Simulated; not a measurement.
## AlN (P6_3mc): Bi_Al, q = 0

Aim: the structure, spin and electronic states of Bi_Al in AlN (P6_3mc) with charge 0. The model is a cell of 72 host atoms with 1 Al taken out and 1 Bi put in.

Method: plane-wave PAW DFT, r2SCAN and HSE06; relaxation and single points of a defect supercell.

This is a report of a sequence of runs, with most program output left out.

### Step 1. The structure

The cell holds 72 atoms: 35 Al, 36 N and 1 Bi. Cell: a = 9.320 Å, b = 9.320 Å, c = 9.956 Å, α = 90.0°, β = 90.0°, γ = 120.0°. It derives from AlN (space group P6_3mc). Nearest the centre at fractional (0.444, 0.556, 0.500): Bi34 at 0.00 Å, N11 at 1.89 Å, N43 at 1.89 Å, N35 at 1.89 Å, N40 at 1.90 Å, Al9 at 3.07 Å, Al13 at 3.07 Å, Al41 at 3.07 Å.

As a file:

The host's dielectric constants go in as inputs: (4.49, 4.49, 4.72) for the electrons alone, (8.15, 8.15, 9.65) with the ions, computed on the host (DFPT, PBEsol, on the r2SCAN cell), and a cell off the functional's own equilibrium shifts the ionic part.

The cell's shortest repeat is 9.3 Å.

### Step 2. Geometry, r2SCAN

Random displacements of about 0.05 Å break the site symmetry at the start, so that the relaxation can reach a distorted minimum if there is one. Forces are taken at one point at (¼, ¼, ¼).

The input, q0.relax/input.yaml:

```yaml
crystal:
  lattice:
    - [3.10652185, 3.0e-08, 0.0]
    - [-1.55326095, 2.69032682, 0.0]
    - [0.0, 0.0, 4.97823886]
  atoms:
    - { symbol: Al, position: [0.666667, 0.333333, 0.499203] }
    - { symbol: Al, position: [0.333333, 0.666667, 0.999203] }
    - { symbol: "N", position: [0.666667, 0.333333, 0.880797] }
    - { symbol: "N", position: [0.333333, 0.666667, 0.380797] }
  supercell: [3, 3, 2]
  defects: [{ substitution: { at: 33, symbol: Bi } }]
basis:
  ecutwfc: 500
  xc_grid: 2
hamiltonian:
  xc: r2scan
  pseudopotentials: { kind: paw, paw: { folder: soft_1 } }
kpoints:
  mp_grid: { grid: [1, 1, 1], shift: [0.25, 0.25, 0.25] }
scf:
  occupations: { method: fixed }
  max_iter: 60
output:
  forces: true
  charged_corrections:
    epsilon: [4.49, 4.49, 4.72]
    static_epsilon: [8.15, 8.15, 9.65]
    defect_position: [0.444444, 0.555556, 0.499602]
relax:
  f_tol: 0.02
  max_steps: 60
  random_displacement: { amplitude: 0.05, seed: 1999 }
checkpoint:
  write: "../q0.relax.run"
  compress: false
  write_wavefunctions: true
  write_every: 100000
```

The run is started by

```bash
dft run input.yaml --threads 8 --pin off --max-ram 18841MiB --backend cpu --events-out ev --progress --plain --runs-dir out
```

It took 64 s on 8 threads of Arm Neoverse V2, shared host; peak memory 1.7 GiB.

Step by step:

```tsv
step	energy less that of the first step (eV)	largest force component (eV/Å)
1	0.0000	11.0589
2	-6.6787	4.8861
3	-9.1644	0.7827
4	-9.3515	0.4583
5	-9.3807	0.5144
6	-9.4056	0.1507
7	-9.4081	0.0483
8	-9.4080	0.0464
9	-9.4081	0.0483
10	-9.4080	0.0463
11	-9.4087	0.0032
```

Relaxation steps 8, 10 were tried and not accepted.

The atoms that moved most (Å, from the sites as typed, ahead of the random displacement, the mean shift of all atoms taken out):

```tsv
atom	dx	dy	dz	length
N40	0.001	-0.001	0.651	0.651
N11	-0.205	-0.118	-0.165	0.288
N43	0.000	0.235	-0.165	0.287
N35	0.192	-0.111	-0.162	0.275
Al38	0.000	0.000	-0.162	0.162
Al13	-0.048	-0.028	0.141	0.151
Al45	0.000	0.055	0.141	0.151
Al37	0.046	-0.027	0.140	0.150
```

The largest force component ends at 0.0032 eV/Å, within the tolerance of 0.02 eV/Å. The energy fell by 9.41 eV, counted from the randomly displaced start.

Neighbours of Bi34 at the end:

```tsv
atom	distance (Å)
N35	2.194
N43	2.200
N11	2.200
N40	2.450
Al13	3.131
Al45	3.131
Al37	3.134
Al10	3.142
Al42	3.143
Al2	3.145
Al66	3.147
Al26	3.148
Al58	3.149
```

### Step 3. Geometry, HSE06

A change of functional changes the forces, most of all where a carrier localises, so the structure is relaxed again under HSE06.

The input, q0.hrelax/input.yaml:

```yaml
crystal:
  checkpoint: "../q0.relax.run"
  host: checkpoint
basis:
  ecutwfc: 420
  xc_grid: 2
hamiltonian:
  xc: hse06
  pseudopotentials: { kind: paw, paw: { folder: soft_1 } }
kpoints:
  mp_grid: { grid: [1, 1, 1], shift: [0.25, 0.25, 0.25] }
scf:
  occupations: { method: fixed }
  max_iter: 60
output:
  forces: true
  charged_corrections:
    epsilon: [4.49, 4.49, 4.72]
    static_epsilon: [8.15, 8.15, 9.65]
    defect_position: [0.444444, 0.555556, 0.499602]
relax:
  f_tol: 0.03
  max_steps: 40
  escape_saddle: false
checkpoint:
  write: "../q0.hrelax.run"
  compress: false
  write_wavefunctions: true
  write_every: 100000
```

Elapsed: 5.9 min, on 8 threads; peak memory 2 GiB; 45 min of CPU time.

Relaxation path:

```tsv
step	energy less that of the first step (eV)	largest force component (eV/Å)
1	0.0000	0.1942
2	-0.0034	0.0900
3	-0.0050	0.0865
4	-0.0062	0.0655
5	-0.0071	0.0306
6	-0.0071	0.0267
```

The atoms that moved most (Å):

```tsv
atom	dx	dy	dz	length
N40	0.000	0.000	0.044	0.044
Al38	0.000	0.000	-0.023	0.023
N43	0.000	-0.023	-0.002	0.023
N11	0.020	0.011	-0.002	0.023
N35	-0.019	0.011	-0.003	0.022
N39	0.008	-0.004	0.006	0.011
N15	-0.007	-0.004	0.007	0.011
N47	0.000	0.008	0.007	0.011
```

The largest force component ends at 0.0267 eV/Å, within the tolerance of 0.03 eV/Å. The energy fell by 0.01 eV.

Neighbours of Bi34 at the end:

```tsv
atom	distance (Å)
N35	2.177
N43	2.182
N11	2.182
N40	2.488
Al13	3.131
Al45	3.132
Al37	3.134
Al10	3.140
Al42	3.141
Al2	3.143
Al66	3.145
Al26	3.146
Al58	3.147
```

### Step 4. Single point

This run also reports how far each state near the gap is spread.

The input, q0.hyb/input.yaml:

```yaml
crystal:
  checkpoint: "../q0.hrelax.run"
  host: checkpoint
basis:
  ecutwfc: 420
  xc_grid: 2
hamiltonian:
  xc: hse06
  pseudopotentials: { kind: paw, paw: { folder: soft_1 } }
kpoints:
  mp_grid: { grid: [1, 1, 1], shift: [0.25, 0.25, 0.25] }
scf:
  occupations: { method: fixed }
  max_iter: 60
output:
  forces: true
  charged_corrections:
    epsilon: [4.49, 4.49, 4.72]
    static_epsilon: [8.15, 8.15, 9.65]
    defect_position: [0.444444, 0.555556, 0.499602]
  eigenvalues: true
  eigenstates: { localisation: true }
  populations: true
checkpoint:
  read: "../q0.hrelax.run"
  write: "../q0.hyb.run"
  compress: false
  write_wavefunctions: false
  write_every: 100000
```

The job ended after 47 s (8 threads; peak memory 2.1 GiB).

States next to the filling edge at the first k-point, on the run's own zero (eigenstates.tsv). The participation number counts the atoms that a state is spread over, of 72; bands count from 0.

```tsv
spin	band	energy (eV)	occupation	participation	largest share on	share
both	144	6.214	2.00	16.9	N36	0.18
both	145	6.231	2.00	38.4	N12	0.05
both	146	6.290	2.00	33.6	N47	0.09
both	147	6.311	2.00	33.5	N40	0.08
both	148	6.487	2.00	29.7	N15	0.08
both	149	8.708	2.00	7.4	N40	0.25
both	150	12.086	0.00	10.9	Bi34	0.25
both	151	12.233	0.00	9.9	Bi34	0.27
both	152	12.968	0.00	10.7	Bi34	0.26
both	153	13.372	0.00	64.5	Al29	0.03
both	154	13.476	0.00	59.7	Bi34	0.04
```

Under HSE06 at one point at (¼, ¼, ¼), the highest filled state is spread over 7 of 72 atoms, and the lowest empty one, 3.38 eV above it, is spread over 11 of 72 atoms.

Valence electrons by atom (Löwdin), nearest atoms first, with the excess over far atoms of the same element, which can also hold differences between inequivalent host sites (the log counts sites from 0):

```tsv
atom	distance from the centre (Å)	electrons	excess
Bi34	0.10	13.629	-
N35	2.13	6.013	-0.041
N43	2.14	6.011	-0.043
N11	2.15	6.011	-0.043
N40	2.59	6.075	0.021
Al58	3.14	1.904	0.022
Al66	3.14	1.907	0.024
N36	3.14	6.043	-0.011
```

### Step 5. Results

| Quantity | Value |
| --- | --- |
| charge | 0 |
| total moment | none, the run has no spin polarisation |
| energy gained in the first finished relaxation of this state as set up | 9.41 eV, from the randomly displaced start |
| largest displacement from the ideal sites (HSE06) | 0.69 Å, counted against the far atoms |
| neighbours of Bi34 (HSE06) | N 2.18, N 2.18, N 2.18, N 2.49, Al 3.13, Al 3.13, Al 3.13, Al 3.14, Al 3.14, Al 3.14, Al 3.14, Al 3.15, Al 3.15 Å |
| move of Bi34 off its site | 0.11 Å |
| highest filled state at the first k-point | spread over 7 of 72 atoms |
| lowest empty state at the first k-point | 3.38 eV above it, spread over 11 of 72 atoms |

At charge 0 the cell relaxes by 9.41 eV from its start (a figure that depends in part on that start) in its first finished relaxation; after the last one (HSE06) atoms stand up to 0.69 Å from the ideal sites; at the first k-point the highest filled state is spread over 7 of 72 atoms and the lowest empty one lies 3.38 eV above it. The energy fell by 9.409 eV from the randomly displaced start; against the sites as typed, N40 ends farthest off, by 0.65 Å, once the mean shift is taken out. Under HSE06, first to last step the energy falls by 0.007 eV; the largest move, 0.044 Å, is that of N40. What this leaves open: one k-point off the zone centre stands for the whole zone; spin–orbit coupling, which can matter with heavy atoms, is left out.

[Logs are printed without paths, hosts, clocks, repeated set-up lines and the standing remarks that a program may print on its own settings, such as how far it seeks lower states.]

[Hosts, paths, dates, database ids (printed as entryN), source tags and the programs' standing remarks are cut or masked in the printed files.]

[A defect's name tells the site on which it was built; relaxed atoms can leave that site.]

[For some hosts the program warned that the k-mesh of the response run may be too coarse for force constants and the static dielectric constant; such warnings are not shown here.]
